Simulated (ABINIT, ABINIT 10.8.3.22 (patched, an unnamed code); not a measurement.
## GaP (F-43m): bands and cutoff in G0W0 with ABINIT

What does each rung of G0W0 on GaP (F-43m) cost, and what does it buy?

Program: ABINIT 10.8.3.22 (patched build). Level of theory: PBE and many-body steps on it, plane waves. Results are calculated unless marked as measured.

## (1) The structure

Symmetry: F-43m, No. 216, cubic system. The conventional cell has a = 5.450 Å, b = 5.450 Å, c = 5.450 Å, α = 90.00°, β = 90.00°, γ = 90.00°. Ga has 4 P at 2.36 Å nearest. P has 4 Ga at 2.36 Å nearest. Farther neighbours are not listed.

The cell and positions come from the Crystallography Open Database and are kept as given unless a step says otherwise.

## (2) Empty states on the mesh, 4×4×4 mesh, 110 bands

This step: ABINIT 10.8.3.22 (patched build); DFT, PBE, plane waves, norm-conserving pseudopotentials.

The sums over transitions need many empty states on a uniform mesh; this step solves for them.

Contents of run.abi:

```
acell 3*1.0 Angstrom
rprim 
  0.000000000000 2.725250000000 2.725250000000
  2.725250000000 0.000000000000 2.725250000000
  2.725250000000 2.725250000000 0.000000000000
ntypat 2
znucl 31 15
natom 2
typat 1 2
xred 
  0.000000000000 0.000000000000 0.000000000000
  0.250000000000 0.250000000000 0.250000000000
pp_dirpath "pseudos"
pseudos "Ga.upf, P.upf"
ecut 36
ngkpt 4 4 4
nshiftk 1
shiftk 0 0 0
kptopt 1
chksymbreak 0
iscf -2
irdden 1
istwfk *1
nband 110
nbdbuf 10
tolwfr 1e-09
nstep 60
prtvol 0
indata_prefix "in"
outdata_prefix "out"
tmpdata_prefix "tmp"
```

Started as:

```sh
> abinit run.abi > log
```

Numbers of over 12 decimals in the logs are rounded to 6 here.

What it wrote:

```text
.Version 10.8.3.22 of ABINIT. v10.8.2 released Aug 2026.

 Symmetries : space group F-4 3 m (#216); Bravais cF (face-center cubic)
[... echo of the input left out ...]
== DATASET  1 ==================================================================
-   mpi_nproc: 1, omp_nthreads: -1 (-1 if OMP is not activated)

--- !DatasetInfo
iteration_state: {dtset: 1, }
dimensions: {natom: 2, nkpt: 8, mband: 110, nsppol: 1, nspinor: 1, nspden: 1, mpw: 2832, }
cutoff_energies: {ecut:  36.0, pawecutdg:  -1.0, }
[...]
3.27669    3.30786    3.36472    3.36472    3.36472    3.40183    3.40183    3.41533
   3.41533    3.41533    3.47421    3.47421    3.47421    3.52335    3.52335    3.52335
   3.57875    3.58036    3.58043    3.58131    3.58963    3.61646
 prteigrs : prtvol=0 or 1, do not print more k-points.

== END DATASET(S) ==============================================================
================================================================================

 -outvars: echo values of variables after computation  --------
            nband         110
             nkpt           8
          spgroup         216
 [... the other variables as echoed above ...]

 Calculation completed.
```

It took 65 s on 1 MPI rank of Arm Neoverse V1, shared host; peak memory 0.1 GiB.

This step gave:

```
gap                                                           : 1.653 eV
k of the valence top                                          : 0, 0, 0
k of the conduction bottom                                    : 0.5, 0.5, 0
least direct gap                                              : 1.817 eV
k points computed                                             : 8
lowest point of the top converged band, above the valence top : 88.9157 eV
```

On this mesh the gap is 1.653 eV.

The density comes from a self-consistent run that is not shown.

## (3) Screening, 4×4×4 mesh, 20 bands, screening to 62.6 eV

The RPA dielectric matrix is built and inverted for each q.

This step: RPA screening on PBE, plane waves, norm-conserving pseudopotentials.

Edit run.abi of step 2 so:

```diff
@@ -20,10 +20,11 @@
 chksymbreak 0
-iscf -2
-irdden 1
 istwfk *1
-nband 110
-nbdbuf 10
-tolwfr 1e-09
-nstep 60
-prtvol 0
+occopt 1
+irdwfk 1
+optdriver 3
+nband 20
+ecuteps 2.3
+inclvkb 2
+awtr 1
+symchi 1
 indata_prefix "in"
```

Started as:

```sh
> abinit run.abi > log
```

What it wrote:

```text
.Version 10.8.3.22 of ABINIT. v10.8.2 released Aug 2026.

 Symmetries : space group F-4 3 m (#216); Bravais cF (face-center cubic)
[... echo of the input left out ...]
== DATASET  1 ==================================================================
-   mpi_nproc: 1, omp_nthreads: -1 (-1 if OMP is not activated)

--- !DatasetInfo
iteration_state: {dtset: 1, }
dimensions: {natom: 2, nkpt: 8, mband: 20, nsppol: 1, nspinor: 1, nspden: 1, mpw: 2832, }
cutoff_energies: {ecut:  36.0, pawecutdg:  -1.0, }
electrons: {nelect:   1.80000000E+01, charge:   0.00000000E+00, occopt:   1.00000000E+00, tsmear:   1.00000000E-02, }

 SCREENING: Calculation of the susceptibility and dielectric matrices

 Based on a program developped by R.W. Godby, V. Olevano, G. Onida, and L. Reining.
 Incorporated in ABINIT by V. Olevano, G.-M. Rignanese, and M. Torrent.
.Using double precision arithmetic ; gwpc =  8

[... cell and pseudopotentials left out ...]
--------------------------------------------------------------------------------

 ==== K-mesh for the wavefunctions ====
 Number of points in the irreducible wedge :     8
[... list of points left out ...]
 Together with 24 symmetry operations and time-reversal symmetry
 yields    64 points in the full Brillouin Zone.

 ==== Q-mesh for the screening function ====
 Number of points in the irreducible wedge :     8
[... list of points left out ...]
 Together with 24 symmetry operations and time-reversal symmetry
 yields    64 points in the full Brillouin Zone.

 setmesh: FFT mesh size selected  =    25x   25x   25
          total number of points  =        15625

 vcoul_init : cutoff-mode = AUXILIARY_FUNCTION
 q-points for optical limit:   1
     1)      0.000010    0.000020    0.000030

- screening: taking advantage of time-reversal symmetry
- Maximum band index for partially occupied states nbvw = 9
- Remaining bands to be divided among processors   nbcw = 11
- Number of bands treated by each node ~11

 Number of electrons calculated from density =   18.0000; Expected =   18.0000
 average of density, n =  0.065891
 r_s =    1.5359
 omega_plasma =   24.7610 [eV]

 calculating chi0 at frequencies [eV] :
  1    0.000000E+00    0.000000E+00
  2    0.000000E+00    2.476105E+01

--------------------------------------------------------------------------------
  q-point number  1        q = ( 0.000000, 0.000000, 0.000000) [r.l.u.]
--------------------------------------------------------------------------------
[... chi0 elements left out ...]
 For q-point:  0.000010 0.000020 0.000030
  dielectric constant =  17.8759
  dielectric constant without local fields =  19.5117

  Average fulfillment of the sum rule on Im[epsilon] for q-point    1 :     17.39  [%]
[... wings left out ...]
  q-point number  2        q = ( 0.250000, 0.000000, 0.000000) [r.l.u.]
--------------------------------------------------------------------------------
[... chi0 elements left out ...]
  Average fulfillment of the sum rule on Im[epsilon] for q-point    2 :     38.64  [%]

 [... 6 further q-points ...]
```

The job ended after 6.3 s (1 MPI rank; peak memory 0.14 GiB).

Numbers from this step:

* ε∞ with local fields, on this mesh, along the program's q direction: 17.88
* the same without local fields: 19.51
* plasma frequency: 24.76 eV
* plane waves in the screening matrix: 59

Local fields lower ε∞ by 8 %. On a Γ-centred mesh this coarse the value itself is usually too large, while a short band sum pulls it down.

## (4) 20 bands, 62.6 eV

The self-energy is evaluated for the states that the input lists, and the levels follow from it, in one-shot runs by the linearised quasiparticle equation.

This step: G0W0 on PBE, plane waves, norm-conserving pseudopotentials.

Edit run.abi of step 3 so:

```diff
@@ -23,8 +23,17 @@
 irdwfk 1
-optdriver 3
+optdriver 4
 nband 20
+gwcalctyp 0
+ecutsigx 36
+symsigma 1
+nkptgw 2
+kptgw 
+  0.0000000000 0.0000000000 0.0000000000
+  0.5000000000 0.5000000000 0.0000000000
+bdgw 
+  7 13
+  8 11
 ecuteps 2.3
-inclvkb 2
-awtr 1
-symchi 1
+irdscr 1
+ppmodel 1
 indata_prefix "in"
```

Started as:

```sh
> abinit run.abi > log
```

What it wrote:

```text
.Version 10.8.3.22 of ABINIT. v10.8.2 released Aug 2026.

 Symmetries : space group F-4 3 m (#216); Bravais cF (face-center cubic)
[... echo of the input left out ...]
== DATASET  1 ==================================================================
-   mpi_nproc: 1, omp_nthreads: -1 (-1 if OMP is not activated)

--- !DatasetInfo
iteration_state: {dtset: 1, }
dimensions: {natom: 2, nkpt: 8, mband: 20, nsppol: 1, nspinor: 1, nspden: 1, mpw: 2832, }
cutoff_energies: {ecut:  36.0, pawecutdg:  -1.0, }
electrons: {nelect:   1.80000000E+01, charge:   0.00000000E+00, occopt:   1.00000000E+00, tsmear:   1.00000000E-02, }

 SIGMA: Calculation of the GW corrections

 Based on a program developped by R.W. Godby, V. Olevano, G. Onida, and L. Reining.
 Incorporated in ABINIT by V. Olevano, G.-M. Rignanese, and M. Torrent.
.Using double precision arithmetic ; gwpc =  8

[... cell and pseudopotentials left out ...]
--------------------------------------------------------------------------------

 ==== K-mesh for the wavefunctions ====
 Number of points in the irreducible wedge :     8
[... list of points left out ...]
 Together with 24 symmetry operations and time-reversal symmetry
 yields    64 points in the full Brillouin Zone.

 ==== Q-mesh for screening function ====
 Number of points in the irreducible wedge :     8
[... list of points left out ...]
 Together with 24 symmetry operations and time-reversal symmetry
 yields    64 points in the full Brillouin Zone.

 vcoul_init : cutoff-mode = AUXILIARY_FUNCTION
 q-points for optical limit:   1
     1)      0.000010    0.000020    0.000030
 setmesh: FFT mesh size selected  =    40x   40x   40
          total number of points  =        64000

 Number of electrons calculated from density =   18.0000; Expected =   18.0000
 average of density, n =  0.065891
 r_s =    1.5359
 omega_plasma =   24.7610 [eV]

 === KS Band Gaps ===
  >>>> For spin  1
   Minimum direct gap =   1.8169 [eV], located at k-point      :   0.0000  0.0000  0.0000
   Fundamental gap    =   1.6526 [eV], Top of valence bands at :   0.0000  0.0000  0.0000
                                       Bottom of conduction at :   0.5000  0.5000  0.0000
 SIGMA fundamental parameters:
 PLASMON POLE MODEL  1
 number of plane-waves for SigmaX                 2741
 number of plane-waves for SigmaC and W             59
 number of plane-waves for wavefunctions          2741
 number of bands                                    20
 number of independent spin polarizations            1
 number of spinorial components                      1
 number of k-points in IBZ                           8
 number of q-points in IBZ                           8
 number of symmetry operations                      24
 number of k-points in BZ                           64
 number of q-points in BZ                           64
 number of frequencies for dSigma/dE                 9
 frequency step for dSigma/dE [eV]                0.25
 number of omega for Sigma on real axis              0
 max omega for Sigma on real axis  [eV]           0.00
 zcut for avoiding poles [eV]                     0.10

 EPSILON^-1 parameters (SCR file):
 dimension of the eps^-1 matrix on file             59
 dimension of the eps^-1 matrix used                59
 number of plane-waves for wavefunctions          2741
 number of bands                                    20
 number of q-points in IBZ                           8
 number of frequencies                               2
 number of real frequencies                          1
 number of imag frequencies                          1

 matrix elements of self-energy operator (all in [eV])

 Perturbative Calculation

--- !SelfEnergy_ee
iteration_state: {dtset: 1, }
kpoint     : [   0.000,    0.000,    0.000, ]
spin       : 1
KS_gap     :    1.817
QP_gap     :    2.444
Delta_QP_KS:    0.627
data: !SigmaeeData |
     Band     E0 <VxcDFT>   SigX SigC(E0)      Z dSigC/dE  Sig(E)    E-E0       E
        7   4.357 -12.838 -14.651   2.302   0.788  -0.269 -12.453   0.385   4.742
        8   4.357 -12.838 -14.651   2.302   0.788  -0.269 -12.453   0.385   4.742
        9   4.357 -12.838 -14.651   2.302   0.788  -0.269 -12.453   0.385   4.742
       10   6.174 -12.306  -7.906  -3.128   0.796  -0.257 -11.294   1.012   7.186
       11   8.244 -10.862  -6.778  -2.971   0.804  -0.245  -9.968   0.895   9.139
       12   8.244 -10.862  -6.778  -2.971   0.804  -0.245  -9.968   0.895   9.139
       13   8.244 -10.862  -6.778  -2.971   0.804  -0.245  -9.968   0.895   9.139

--- !SelfEnergy_ee
iteration_state: {dtset: 1, }
kpoint     : [   0.500,    0.500,    0.000, ]
spin       : 1
KS_gap     :    4.335
QP_gap     :    5.144
Delta_QP_KS:    0.808
data: !SigmaeeData |
     Band     E0 <VxcDFT>   SigX SigC(E0)      Z dSigC/dE  Sig(E)    E-E0       E
        8   1.674 -11.507 -14.675   3.042   0.773  -0.294 -11.605  -0.097   1.577
        9   1.674 -11.507 -14.675   3.042   0.773  -0.294 -11.605  -0.097   1.577
       10   6.010  -9.355  -5.501  -2.979   0.813  -0.230  -8.644   0.711   6.721
       11   6.179 -10.511  -6.390  -2.954   0.807  -0.239  -9.568   0.942   7.122

== END DATASET(S) ==============================================================
================================================================================

 -outvars: echo values of variables after computation  --------
           etotal      0.0000000000E+00
            nband          20
             nkpt           8
          spgroup         216
 [... the other variables as echoed above ...]

 Calculation completed.
```

Wall time 3.9 s (1 MPI rank); peak memory 0.17 GiB.

This step gave:

```yaml
g0w0_gap_on_the_points_computed: 1.979 eV
starting_gap_on_the_mesh: 1.653 eV
k_of_the_valence_top: 0, 0, 0
k_of_the_conduction_bottom: 0.5, 0.5, 0
z_at_the_valence_top: 0.788
z_at_the_conduction_bottom: 0.813
least_direct_g0w0_gap_on_the_computed_points: 2.444 eV
```

The gap on the mesh goes from 1.65 eV to 1.98 eV, a correction of +0.33 eV.

## (5) Screening, 4×4×4 mesh, 46 bands, screening to 114.3 eV

This step: RPA screening on PBE, plane waves, norm-conserving pseudopotentials.

Edit run.abi of step 4 so:

```diff
@@ -23,17 +23,8 @@
 irdwfk 1
-optdriver 4
-nband 20
-gwcalctyp 0
-ecutsigx 36
-symsigma 1
-nkptgw 2
-kptgw 
-  0.0000000000 0.0000000000 0.0000000000
-  0.5000000000 0.5000000000 0.0000000000
-bdgw 
-  7 13
-  8 11
-ecuteps 2.3
-irdscr 1
-ppmodel 1
+optdriver 3
+nband 46
+ecuteps 4.2
+inclvkb 2
+awtr 1
+symchi 1
 indata_prefix "in"
```

Started as:

```sh
> abinit run.abi > log
```

What it wrote:

```text
.Version 10.8.3.22 of ABINIT. v10.8.2 released Aug 2026.

 Symmetries : space group F-4 3 m (#216); Bravais cF (face-center cubic)
[... echo of the input left out ...]
== DATASET  1 ==================================================================
-   mpi_nproc: 1, omp_nthreads: -1 (-1 if OMP is not activated)

--- !DatasetInfo
iteration_state: {dtset: 1, }
dimensions: {natom: 2, nkpt: 8, mband: 46, nsppol: 1, nspinor: 1, nspden: 1, mpw: 2832, }
cutoff_energies: {ecut:  36.0, pawecutdg:  -1.0, }
electrons: {nelect:   1.80000000E+01, charge:   0.00000000E+00, occopt:   1.00000000E+00, tsmear:   1.00000000E-02, }

 SCREENING: Calculation of the susceptibility and dielectric matrices

 Based on a program developped by R.W. Godby, V. Olevano, G. Onida, and L. Reining.
 Incorporated in ABINIT by V. Olevano, G.-M. Rignanese, and M. Torrent.
.Using double precision arithmetic ; gwpc =  8

[... cell and pseudopotentials left out ...]
--------------------------------------------------------------------------------

 ==== K-mesh for the wavefunctions ====
 Number of points in the irreducible wedge :     8
[... list of points left out ...]
 Together with 24 symmetry operations and time-reversal symmetry
 yields    64 points in the full Brillouin Zone.

 ==== Q-mesh for the screening function ====
 Number of points in the irreducible wedge :     8
[... list of points left out ...]
 Together with 24 symmetry operations and time-reversal symmetry
 yields    64 points in the full Brillouin Zone.

 setmesh: FFT mesh size selected  =    25x   25x   25
          total number of points  =        15625

 vcoul_init : cutoff-mode = AUXILIARY_FUNCTION
 q-points for optical limit:   1
     1)      0.000010    0.000020    0.000030

- screening: taking advantage of time-reversal symmetry
- Maximum band index for partially occupied states nbvw = 9
- Remaining bands to be divided among processors   nbcw = 37
- Number of bands treated by each node ~37

 Number of electrons calculated from density =   18.0000; Expected =   18.0000
 average of density, n =  0.065891
 r_s =    1.5359
 omega_plasma =   24.7610 [eV]

 calculating chi0 at frequencies [eV] :
  1    0.000000E+00    0.000000E+00
  2    0.000000E+00    2.476105E+01

--------------------------------------------------------------------------------
  q-point number  1        q = ( 0.000000, 0.000000, 0.000000) [r.l.u.]
--------------------------------------------------------------------------------
[... chi0 elements left out ...]
 For q-point:  0.000010 0.000020 0.000030
  dielectric constant =  17.9799
  dielectric constant without local fields =  19.5542

  Average fulfillment of the sum rule on Im[epsilon] for q-point    1 :     42.67  [%]
[... wings left out ...]
  q-point number  2        q = ( 0.250000, 0.000000, 0.000000) [r.l.u.]
--------------------------------------------------------------------------------
[... chi0 elements left out ...]
  Average fulfillment of the sum rule on Im[epsilon] for q-point    2 :     54.72  [%]

 [... 6 further q-points ...]
```

Run time: 18 s. Hardware: 1 MPI rank; peak memory 0.17 GiB.

Numbers from this step:

| Item | Value |
| --- | --- |
| ε∞ with local fields, on this mesh, along the program's q direction | 17.98 |
| the same without local fields | 19.55 |
| plasma frequency | 24.76 eV |
| plane waves in the screening matrix | 113 |

[end of part 1 of 2]

[Paths, hosts, dates, memory and timing lines, banners, echoed tables and standing remarks are left out of the program output.]

[Logs are printed without paths, hosts, clocks, repeated set-up lines and the standing remarks that a program may print on its own settings, such as how far it seeks lower states.]

[Runs of the session that timed out or met a known fault of the program may be left out.]

[Hosts, paths, dates, database ids (printed as entryN), source tags and the programs' standing remarks are cut or masked in the printed files.]

[G0W0 gaps are taken among the corrected bands and points alone; a level outside them can change the order at an edge.]

[Where the unnamed code stands beside ABINIT at settings called matched, ABINIT's density can come from a denser mesh and the files from another edition; pairs whose starting gaps differed by over 0.03 eV were left out, so agreement reads better than it is.]
